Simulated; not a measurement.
# Charge state +1 of Pt_Si in Si3N4 (P6_3/m)

Aim: the structure, spin and electronic states of Pt_Si in Si3N4 (P6_3/m) with charge +1. The model is a cell of 126 host atoms with 1 Si taken out and 1 Pt put in.

Method: plane-wave PAW DFT, PBEsol; relaxation and single points of a defect supercell at fixed charge in a uniform background.

### Step 1. Set-up

The cell holds 126 atoms: 53 Si, 72 N and 1 Pt. Cell: a = 13.206 Å, b = 13.206 Å, c = 8.731 Å, α = 90.0°, β = 90.0°, γ = 120.0°. It derives from Si3N4 (space group P6_3/m). Nearest the centre at fractional (0.353, 0.473, 0.583): Pt44 at 0.00 Å, N62 at 1.73 Å, N113 at 1.74 Å, N71 at 1.74 Å, N67 at 1.74 Å, Si86 at 2.91 Å, Si2 at 2.91 Å, Si56 at 3.00 Å. The cell carries charge +1.

Screening for the image-charge correction: ε∞ = (4.29, 4.29, 4.37), ε0 = (8.29, 8.29, 8.25), from a response run on this crystal (DFPT, PBEsol) at that run's own cell.

The cell's shortest repeat is 8.7 Å.

The run is spin-polarised, with the moment locked to 3 μB.

### Step 2. Relaxing the atoms, PBEsol

Each atom starts 0.05 Å or so off its site in a random direction: a symmetric start keeps its symmetry, and would miss off-centre moves and Jahn–Teller distortions. Forces are taken at one point at (¼, ¼, ¼). The cell holds 1 electron fewer than the neutral one, with a uniform background that keeps it neutral on the whole. The moment is locked at 3 μB to get this spin state; other moments, where tried, are runs of their own.

File qp1_M3.relax/input.yaml:

```yaml
crystal:
  lattice:
    - [11.43668588, 6.60297367, 0.0]
    - [-11.43668588, 6.60297367, 0.0]
    - [0.0, 0.0, 2.91025578]
  atoms:
    - { symbol: Si, position: [0.01950046, 0.80655545, 0.75] }
    - { symbol: Si, position: [0.3528338, 0.47322211, 0.75] }
    - { symbol: Si, position: [0.68616713, 0.13988878, 0.75] }
    - { symbol: Si, position: [0.21294502, 0.01950046, 0.25] }
    - { symbol: Si, position: [0.54627835, 0.68616713, 0.25] }
    - { symbol: Si, position: [0.87961168, 0.3528338, 0.25] }
    - { symbol: Si, position: [0.13988878, 0.45372165, 0.25] }
    - { symbol: Si, position: [0.47322211, 0.12038832, 0.25] }
    - { symbol: Si, position: [0.80655545, 0.78705498, 0.25] }
    - { symbol: Si, position: [0.19344455, 0.21294502, 0.75] }
    - { symbol: Si, position: [0.52677789, 0.87961168, 0.75] }
    - { symbol: Si, position: [0.86011122, 0.54627835, 0.75] }
    - { symbol: Si, position: [0.12038832, 0.6471662, 0.75] }
    - { symbol: Si, position: [0.45372165, 0.31383287, 0.75] }
    - { symbol: Si, position: [0.78705498, 0.98049954, 0.75] }
    - { symbol: Si, position: [0.31383287, 0.86011122, 0.25] }
    - { symbol: Si, position: [0.6471662, 0.52677789, 0.25] }
    - { symbol: Si, position: [0.98049954, 0.19344455, 0.25] }
    - { symbol: "N", position: [0.0, 0.66666667, 0.75] }
    - { symbol: "N", position: [0.33333333, 0.33333333, 0.75] }
    - { symbol: "N", position: [0.66666667, 0.0, 0.75] }
    - { symbol: "N", position: [0.0, 0.33333333, 0.25] }
    - { symbol: "N", position: [0.33333333, 0.0, 0.25] }
    - { symbol: "N", position: [0.66666667, 0.66666667, 0.25] }
    - { symbol: "N", position: [0.21345843, 0.45653274, 0.75] }
    - { symbol: "N", position: [0.54679176, 0.12319941, 0.75] }
    - { symbol: "N", position: [0.8801251, 0.78986608, 0.75] }
    - { symbol: "N", position: [0.09025902, 0.8801251, 0.25] }
    - { symbol: "N", position: [0.42359235, 0.54679176, 0.25] }
    - { symbol: "N", position: [0.75692569, 0.21345843, 0.25] }
    - { symbol: "N", position: [0.12319941, 0.57640765, 0.25] }
    - { symbol: "N", position: [0.45653274, 0.24307431, 0.25] }
    - { symbol: "N", position: [0.78986608, 0.90974098, 0.25] }
    - { symbol: "N", position: [0.21013392, 0.09025902, 0.75] }
    - { symbol: "N", position: [0.54346726, 0.75692569, 0.75] }
    - { symbol: "N", position: [0.87680059, 0.42359235, 0.75] }
    - { symbol: "N", position: [0.1198749, 0.21013392, 0.25] }
    - { symbol: "N", position: [0.45320824, 0.87680059, 0.25] }
    - { symbol: "N", position: [0.78654157, 0.54346726, 0.25] }
    - { symbol: "N", position: [0.24307431, 0.78654157, 0.75] }
    - { symbol: "N", position: [0.57640765, 0.45320824, 0.75] }
    - { symbol: "N", position: [0.90974098, 0.1198749, 0.75] }
  supercell: [1, 1, 3]
  defects: [{ substitution: { at: 43, symbol: Pt } }]
total_charge: 1
basis:
  ecutwfc: 420
  xc_grid: 2
hamiltonian:
  xc: pbesol
  pseudopotentials: { kind: paw, paw: { folder: soft_1 }, xc_functional: pbe }
kpoints:
  mp_grid: { grid: [1, 1, 1], shift: [0.25, 0.25, 0.25] }
magnetization:
  spin_polarized: true
  initial_magnetization: 3
  spin_locking: { lock_magnetization: hard }
scf:
  occupations: { method: fixed }
  max_iter: 80
output:
  forces: true
  charged_corrections: { epsilon: [4.29, 4.29, 4.37], static_epsilon: [8.29, 8.29, 8.25] }
relax:
  f_tol: 0.02
  max_steps: 80
  random_displacement: { amplitude: 0.05, seed: 7483 }
checkpoint:
  write: "../qp1_M3.relax.run"
  compress: false
  write_wavefunctions: true
  write_every: 100000
```

Run with:

```sh
> dft run input.yaml --threads 4 --pin off --max-ram 15073MiB --backend cpu --events-out ev --progress --plain --runs-dir out
```

Numbers of over 12 decimals in the logs are rounded to 6 here.

The program printed:

```text
[... repeated set-up lines and file paths are left out, and long positions are rounded to six places ...]
Engine: dft, aarch64-unknown-linux-gnu
Pseudopotentials: kind: paw
Pseudopotential: Si, paw, valence charge 4, recommended cutoff 420 eV (normal), soft_1/Si.paw
Pseudopotential: N, paw, valence charge 5, recommended cutoff 420 eV (normal), soft_1/N.paw
Pseudopotential: Pt, paw, valence charge 18, recommended cutoff 420 eV (normal), soft_1/Pt.paw
Functional definition: PBEsol
  exchange = pbesol_x
  correlation = pbesol_c
Crystal: 126 atoms, lattice volume = 1318.628 Å³
Basis set: ecut = 420 eV, 25805 PW (Γ), exchange–correlation on 180×180×120 points (8 copies of the dense FFT grid, shifted against one another)
Bands: 422, of which v1, the nominal top of the filled ones, is band 295 counted from 1 (294 counted from 0)
Symmetry: 1 space group operations
k-points: 1
Non-local potential: Si, projectors of the file, l = 0: 2, l = 1: 2, l = 2: 1
Non-local potential: N, projectors of the file, l = 0: 2, l = 1: 2, l = 2: 1
Non-local potential: Pt, projectors of the file, l = 0: 3, l = 1: 2, l = 2: 2, l = 3: 1
PAW form: soft (Blöchl's): semilocal exchange-correlation on the pseudo side does not see the compensation charge
PAW frozen core: Si, regenerated for the run's functional, and the local potential with it (the file was generated under x = pbe(κ = 0.804, μ = 0.219515), c = pbe(β = 0.066725))
PAW frozen core: N, regenerated for the run's functional, and the local potential with it (the file was generated under x = pbe(κ = 0.804, μ = 0.219515), c = pbe(β = 0.066725))
PAW frozen core: Pt, regenerated for the run's functional, and the local potential with it (the file was generated under x = pbe(κ = 0.804, μ = 0.219515), c = pbe(β = 0.066725))
PAW one-centre angular grid: Si, 110 points (default); XC on 64 Gauss nodes
PAW one-centre angular grid: N, 110 points (default); XC on 64 Gauss nodes
PAW one-centre angular grid: Pt, 590 points (default); XC on 64 Gauss nodes
Initial density: superposition of atomic densities (chi_scale 0.1, normalization cell, long waves kept (reshape's long-wave potential 0.16 eV rms))
Starting moments: Σ|m| = 3 μB on 126 of 126 sites
Initial wavefunctions: pseudopotential atomic-orbital guess
Functional: x = pbesol(κ = 0.804, μ = 0.123457), c = pbesol(β = 0.046)
SCF iter   1: F=—  HF=-72824.051910 eV  |F-HF|=—  |Δ(HF+E_count)|=         —  Δρ=7.98e-2 (↑7.51e-2 ↓7.98e-2)  dr2=3.49e2  dr2_m=9.98e-1  M=3.000 μB ∫|m|=3.033 μB  β_m=0.30  ethr=3.10e-3  ⟨swp⟩=6.0  Hψ=3340  notcnv=0  defer=246
preconditioner: auto → Resta (q_TF=auto, 2.385 Å⁻¹)  ε∞=3.6  [insulator: Δε(μ)=0.403 eV  Ē_g=15.279 eV  n_scr=282 (ndim 8)  ℏωp=24.6 eV  f_vac=0.010  ε∞_Penn≈3.6]
spin=Collinear: Resta preconditioning applied to the charge; magnetization (m = ρ↑ − ρ↓) channel mixes plain (no charge-response kernel on spin).
SCF iter   2: F=—  HF=-72742.258068 eV  |F-HF|=—  |Δ(HF+E_count)|=    8.18e1  Δρ=3.96e-2 (↑3.87e-2 ↓3.96e-2)  dr2=8.21e1  dr2_m=5.21e-1  M=3.000 μB ∫|m|=3.045 μB  β_m=0.43  ethr=3.10e-3  ⟨swp⟩=5.0  Hψ=1476  notcnv=0  defer=249
SCF iter   3: F=—  HF=-72720.113472 eV  |F-HF|=—  |Δ(HF+E_count)|=    2.21e1  Δρ=1.52e-2 (↑1.52e-2 ↓1.51e-2)  dr2=6.10e0  dr2_m=5.21e-2  M=3.000 μB ∫|m|=3.020 μB  β_m=0.58  ethr=3.10e-3  ⟨swp⟩=3.0  Hψ=1435  notcnv=0  defer=247
SCF iter   4: F=—  HF=-72719.204293 eV  |F-HF|=—  |Δ(HF+E_count)|=   9.09e-1  Δρ=5.33e-3 (↑4.75e-3 ↓5.33e-3)  dr2=1.30e0  dr2_m=1.09e-2  M=3.000 μB ∫|m|=3.057 μB  β_m=0.58  ethr=1.04e-3  ⟨swp⟩=3.0  Hψ=1088  notcnv=0  defer=251
SCF iter   5: F=—  HF=-72719.052312 eV  |F-HF|=—  |Δ(HF+E_count)|=   1.52e-1  Δρ=1.04e-3 (↑9.89e-4 ↓1.04e-3)  dr2=6.74e-2  dr2_m=7.17e-4  M=3.000 μB ∫|m|=3.040 μB  β_m=0.73  ethr=2.21e-4  ⟨swp⟩=3.0  Hψ=1193  notcnv=0  defer=251
SCF iter   6: F=—  HF=-72719.076044 eV  |F-HF|=—  |Δ(HF+E_count)|=   2.37e-2  Δρ=5.11e-4 (↑4.90e-4 ↓5.11e-4)  dr2=1.60e-2  dr2_m=1.50e-4  M=3.000 μB ∫|m|=3.035 μB  β_m=0.79  ethr=1.14e-5  ⟨swp⟩=3.5  Hψ=1191  notcnv=0  defer=251
SCF iter   7: F=—  HF=-72719.085698 eV  |F-HF|=—  |Δ(HF+E_count)|=   9.65e-3  Δρ=3.44e-4 (↑3.33e-4 ↓3.44e-4)  dr2=6.88e-3  dr2_m=1.06e-4  M=3.000 μB ∫|m|=3.035 μB  β_m=0.68  ethr=2.72e-6  ⟨swp⟩=3.0  Hψ=1316  notcnv=0  defer=251
SCF iter   8: F=—  HF=-72719.085520 eV  |F-HF|=—  |Δ(HF+E_count)|=   1.78e-4  Δρ=1.13e-4 (↑9.75e-5 ↓1.13e-4)  dr2=6.65e-4  dr2_m=2.74e-5  M=3.000 μB ∫|m|=3.035 μB  β_m=0.84  ethr=1.17e-6  ⟨swp⟩=2.5  Hψ=1293  notcnv=0  defer=251
SCF iter   9: F=—  HF=-72719.086390 eV  |F-HF|=—  |Δ(HF+E_count)|=   8.69e-4  Δρ=9.33e-5 (↑7.35e-5 ↓9.33e-5)  dr2=4.70e-4  dr2_m=4.43e-6  M=3.000 μB ∫|m|=3.035 μB  β_m=0.69  ethr=1.13e-7  ⟨swp⟩=2.5  Hψ=1187  notcnv=0  defer=251
SCF iter  10: F=—  HF=-72719.086403 eV  |F-HF|=—  |Δ(HF+E_count)|=   1.37e-5  Δρ=2.06e-5 (↑1.69e-5 ↓2.06e-5)  dr2=2.29e-5  dr2_m=3.63e-7  M=3.000 μB ∫|m|=3.035 μB  β_m=0.77  ethr=7.97e-8  ⟨swp⟩=2.0  Hψ=1173  notcnv=0  defer=251
SCF iter  11: F=-72719.086434 eV  HF=-72719.086435 eV  |F-HF|=9.32e-7  |Δ(HF+E_count)|=   3.17e-5  Δρ=1.04e-5 (↑9.23e-6 ↓1.04e-5)  dr2=5.71e-6  dr2_m=4.46e-8  M=3.000 μB ∫|m|=3.035 μB  ethr=1.70e-9  ⟨swp⟩=4.0  Hψ=2318  notcnv=0
SCF 1 converged in 11 iterations: F = -72719.086434 eV  dr2 = 5.71e-6
  greatest PAW one-centre occupation: 1.000 electrons in one spin orbital (limit 2), on the Pt atom at site 43 (counted from 0), in its partial waves of l = 0
relax step   1: F+E_penalty+E_count = -72719.08643399 eV  Δ(F+E_penalty+E_count) = +0.000e0 eV  max|allowed force component| = 1.169e1 eV/Å  Δτ_max = 0.0000 Å  (11 SCF iters, dr2 threshold 1.00e-5 eV, accepted)
[... the SCF cycles and remarks between the steps are left out from here to the last step ...]
relax step   2: F+E_penalty+E_count = -72725.56198813 eV  Δ(F+E_penalty+E_count) = -6.476e0 eV  max|allowed force component| = 3.782e0 eV/Å  Δτ_max = 0.1524 Å  (8 SCF iters, dr2 threshold 1.00e-4 eV, accepted)
relax step   3: F+E_penalty+E_count = -72727.72020258 eV  Δ(F+E_penalty+E_count) = -2.158e0 eV  max|allowed force component| = 8.571e-1 eV/Å  Δτ_max = 0.1280 Å  (8 SCF iters, dr2 threshold 1.00e-4 eV, accepted)
relax step   4: F+E_penalty+E_count = -72727.79635195 eV  Δ(F+E_penalty+E_count) = -7.615e-2 eV  max|allowed force component| = 1.852e-1 eV/Å  Δτ_max = 0.0236 Å  (7 SCF iters, dr2 threshold 4.59e-5 eV, accepted)
relax step   5: F+E_penalty+E_count = -72727.81010463 eV  Δ(F+E_penalty+E_count) = -1.375e-2 eV  max|allowed force component| = 2.209e-1 eV/Å  Δτ_max = 0.0312 Å  (7 SCF iters, dr2 threshold 2.14e-6 eV, accepted)
relax step   6: F+E_penalty+E_count = -72727.82396184 eV  Δ(F+E_penalty+E_count) = -1.386e-2 eV  max|allowed force component| = 8.668e-2 eV/Å  Δτ_max = 0.0412 Å  (8 SCF iters, dr2 threshold 3.05e-6 eV, accepted)
relax step   7: F+E_penalty+E_count = -72727.82971043 eV  Δ(F+E_penalty+E_count) = -5.749e-3 eV  max|allowed force component| = 1.678e-1 eV/Å  Δτ_max = 0.0681 Å  (9 SCF iters, dr2 threshold 1.16e-6 eV, accepted)
relax step   8: F+E_penalty+E_count = -72727.83784538 eV  Δ(F+E_penalty+E_count) = -8.135e-3 eV  max|allowed force component| = 1.999e-1 eV/Å  Δτ_max = 0.0557 Å  (8 SCF iters, dr2 threshold 4.33e-6 eV, accepted)
relax step   9: F+E_penalty+E_count = -72727.84468841 eV  Δ(F+E_penalty+E_count) = -6.843e-3 eV  max|allowed force component| = 1.224e-1 eV/Å  Δτ_max = 0.0130 Å  (5 SCF iters, dr2 threshold 3.99e-5 eV, accepted)
relax step  10: F+E_penalty+E_count = -72727.84999287 eV  Δ(F+E_penalty+E_count) = -5.304e-3 eV  max|allowed force component| = 8.884e-2 eV/Å  Δτ_max = 0.0512 Å  (8 SCF iters, dr2 threshold 5.63e-6 eV, accepted)
relax step  11: F+E_penalty+E_count = -72727.85354856 eV  Δ(F+E_penalty+E_count) = -3.556e-3 eV  max|allowed force component| = 3.597e-2 eV/Å  Δτ_max = 0.0264 Å  (7 SCF iters, dr2 threshold 2.96e-6 eV, accepted)
relax step  12: F+E_penalty+E_count = -72727.85356794 eV  Δ(F+E_penalty+E_count) = -1.938e-5 eV  max|allowed force component| = 6.659e-2 eV/Å  Δτ_max = 0.0149 Å  (9 SCF iters, accepted)
relax step  13: F+E_penalty+E_count = -72727.85455920 eV  Δ(F+E_penalty+E_count) = -9.913e-4 eV  max|allowed force component| = 1.067e-2 eV/Å  Δτ_max = 0.0054 Å  (7 SCF iters, dr2 threshold 7.27e-7 eV, accepted)
iter 1 solved again at ethr=1.86e-11 eV; its pass at ethr=3.10e-3 eV (dr2=1.09e-7 eV) is discarded
SCF iter   1: F=—  HF=-72727.854559 eV  |F-HF|=—  |Δ(HF+E_count)|=         —  Δρ=1.58e-6 (↑1.23e-6 ↓1.58e-6)  dr2=1.09e-7  dr2_m=4.67e-9  M=3.000 μB ∫|m|=3.057 μB  β_m=0.30  ethr=1.86e-11  ⟨swp⟩=1.0  Hψ=1882  notcnv=0  defer=247
SCF iter   2: F=-72727.854559 eV  HF=-72727.854559 eV  |F-HF|=2.54e-8  |Δ(HF+E_count)|=   7.10e-9  Δρ=8.85e-7 (↑8.85e-7 ↓8.54e-7)  dr2=3.83e-8  dr2_m=1.75e-9  M=3.000 μB ∫|m|=3.057 μB  ethr=1.70e-11  ⟨swp⟩=2.0  Hψ=1994  notcnv=0
SCF 14 converged in 2 iterations: F = -72727.854559 eV  dr2 = 3.83e-8
relax step  14: F+E_penalty+E_count = -72727.85455925 eV  Δ(F+E_penalty+E_count) = -4.364e-8 eV  max|allowed force component| = 1.069e-2 eV/Å  Δτ_max = 0.0000 Å  (2 SCF iters, accepted)
NSCF: frozen V_eff on 1 k-points
the band table was solved once a step of the walk had ended and its energy, with any forces and stress, was formed, with the checks that follow a solve (4445 applications of the Hamiltonian). They found nothing against the state; [...]
SCF converged after 2 iterations
Magnetization: 3.0000 μB (296.0000 up, 293.0000 down)
Absolute magnetization: 3.0588 μB (∫|ρ↑−ρ↓|, with the PAW one-centre terms)
Spin contamination: 0.0057 ħ² per cell (⟨S²⟩ above its minimum at these occupations)
Per-site moments (μB) at R_I (Å): [(6.434779660501173e-5, 0.713448), (0.00230442, 0.703143), (0.000130408, 0.712294), [... 123 left out ...]
Free energy (F): -72727.854559 eV
Harris-Foulkes:  -72727.854559 eV  (|F-HF|=2.54e-8)
Internal energy: -72727.854559 eV  (E = F + TS)
E sigma→0 (E₀):  -72727.854559 eV
Fermi energy:    8.439234 (↑ 8.647975, ↓ 8.042619) eV
--- Per-component energies (eV) ---
  E_band       = 137.026389
  E_kinetic    = 12487.371741
  E_local      = -21594.143660  (includes V_loc(G=0)·N_el)
  E_nonlocal   = 3860.302676
  E_hartree    = 7818.896109
  E_xc         = -7537.233160
  E_vxc        = -8339.111963  (∫ρ·V_xc dr)
  E_paw        = -44642.016473  (= ΣΔE_a)
  E_vpaw       = -1915.252900  (= ΣTr[D̂ρ^β])
  E_aug_tail   = 0.065648  (compensation charges beyond the density's cutoff)
  E_ewald      = -23125.080305
  E_core_change = 3.982863  (= ΣΔE_core)
  E_smearing   = -0.000000  (= −TS)
  E_closure    = 0.000000  (closes the sum)
  E_deformation_potential = 16.418491  (in the stress; not in F)
  Σ components = -72727.854559   (vs F -72727.854559, Δ=0.00e0)
--- Forces (eV/Å), atoms counted from 1 ---
  atom   1  Si    -0.00476805     0.00085721    -0.00013430
  atom   2  Si     0.00553384     0.00014686     0.00017468
  [... 41 atoms left out ...]
  atom  44  Pt    -0.00195315    -0.00235771     0.00388552
  [... 2 atoms left out ...]
  atom  47  Si     0.00962825    -0.00478853     0.00357119
  [... 4 atoms left out ...]
  atom  52  Si     0.00261217    -0.00786847     0.00197118
  [... 3 atoms left out ...]
  atom  56  Si     0.00290808     0.00327441     0.00454343
  [... 5 atoms left out ...]
  atom  62  N     -0.00518559     0.00540658     0.00029364
  [... 4 atoms left out ...]
  atom  67  N     -0.00104955     0.00314893     0.00123082
  [... 3 atoms left out ...]
  atom  71  N      0.00102179     0.00425058     0.00425723
  [... 14 atoms left out ...]
  atom  86  Si     0.00600586    -0.00074791     0.00069805
  [... 26 atoms left out ...]
  atom 113  N      0.00289410     0.00918885    -0.00801821
  [... 13 atoms left out ...]
  max |Σ_I F_I| component: 5.25e-6 eV/Å
--- Charged-cell corrections in eV (Makov–Payne, q = +1.000 e, ε = [8.290, 8.290, 8.250]) ---
  F (periodic)     = -72727.854559  (uncorrected; the corrections below are reported, never added to it)
  E_corr1          = +0.218289  (monopole, q²α_M/2ε̄L, of the cell on which ε is isotropic)
  F Makov-Payne    = -72727.636270  (F + E_corr1; no measured alignment; for a localised charge, not one spread in a band: unchecked)
  no potential alignment in this run, which stands beside a crystal: run the host's input off dft write-host-input, and read the two finished runs by dft place-levels (neither reads a slab, a wire or a sheet, whose cell leaves a vacuum)
--- Band table (eV) ---
  k-point 0 ↑: bands = ["-91.6391", "-46.0458", "-45.7874", "-45.5719", [... 414 left out ...] "17.3205", "17.3492", "17.3812", "17.4043"]
  k-point 0 ↓: bands = ["-91.1304", "-45.4496", "-45.2737", "-44.8694", [... 414 left out ...] "17.3406", "17.3663", "17.4037", "17.4213"]
--- Relaxed structure (14 steps of the walk, 14 accepted, 0 SCFs on fresh bases) ---
  F+E_penalty+E_count = -72727.85455925 eV   max|allowed force component| = 1.069e-2 eV/Å
  atoms:
    - { symbol: Si, position: [0.018951, 0.805010, 0.249441] }
    - { symbol: Si, position: [0.352320, 0.473836, 0.248621] }
    [... 41 atoms left out ...]
    - { symbol: Pt, position: [0.361871, 0.467394, 0.597729] }
    [... 2 atoms left out ...]
    - { symbol: Si, position: [0.553368, 0.693726, 0.416208] }
    [... 4 atoms left out ...]
    - { symbol: Si, position: [0.181985, 0.199399, 0.579974] }
    [... 3 atoms left out ...]
    - { symbol: Si, position: [0.455948, 0.307339, 0.579361] }
    [... 5 atoms left out ...]
    - { symbol: N, position: [0.326062, 0.309796, 0.563580] }
    [... 4 atoms left out ...]
    - { symbol: N, position: [0.203690, 0.445999, 0.587662] }
    [... 3 atoms left out ...]
    - { symbol: N, position: [0.432621, 0.556396, 0.400076] }
    [... 14 atoms left out ...]
    - { symbol: Si, position: [0.351061, 0.476002, 0.921969] }
    [... 26 atoms left out ...]
    - { symbol: N, position: [0.427868, 0.569139, 0.773894] }
    [... 13 atoms left out ...]
```

The job ended after 16 min (4 threads of Arm Neoverse V1, shared host; peak memory 5.7 GiB).

The steps of the relaxation:

```csv
step,energy less that of the first step (eV),largest force component (eV/Å)
1,0.0000,11.6923
2,-6.4756,3.7820
3,-8.6338,0.8571
4,-8.7099,0.1852
5,-8.7237,0.2209
6,-8.7375,0.0867
7,-8.7433,0.1678
8,-8.7514,0.1999
9,-8.7583,0.1224
10,-8.7636,0.0888
11,-8.7671,0.0360
12,-8.7671,0.0666
13,-8.7681,0.0107
14,-8.7681,0.0107
```

The atoms that moved most (Å, from the sites as typed, ahead of the random displacement, the mean shift of all atoms taken out):

```csv
atom,dx,dy,dz,length
N113,-0.203,0.181,0.207,0.342
N62,0.189,-0.198,-0.174,0.325
Pt44,0.173,0.026,0.124,0.215
N71,-0.003,0.128,-0.147,0.195
Si89,-0.034,0.159,0.036,0.167
Si52,0.027,-0.160,-0.031,0.165
N83,-0.141,-0.048,0.004,0.149
N119,-0.007,0.126,0.047,0.135
```

The largest force component ends at 0.0107 eV/Å, within the tolerance of 0.02 eV/Å. The energy fell by 8.77 eV, counted from the randomly displaced start.

Neighbours of Pt44 at the end:

```csv
atom,distance (Å)
N62,1.913
N113,1.939
N67,1.965
N71,2.033
N83,2.782
Si86,2.840
Si56,2.943
Si2,3.054
```

[end of part 1 of 2]

[Logs are printed without paths, hosts, clocks, repeated set-up lines and the standing remarks that a program may print on its own settings, such as how far it seeks lower states.]

[Hosts, paths, dates, database ids (printed as entryN), source tags and the programs' standing remarks are cut or masked in the printed files.]

[A defect's name tells the site on which it was built; relaxed atoms can leave that site.]

[For some hosts the program warned that the k-mesh of the response run may be too coarse for force constants and the static dielectric constant; such warnings are not shown here.]
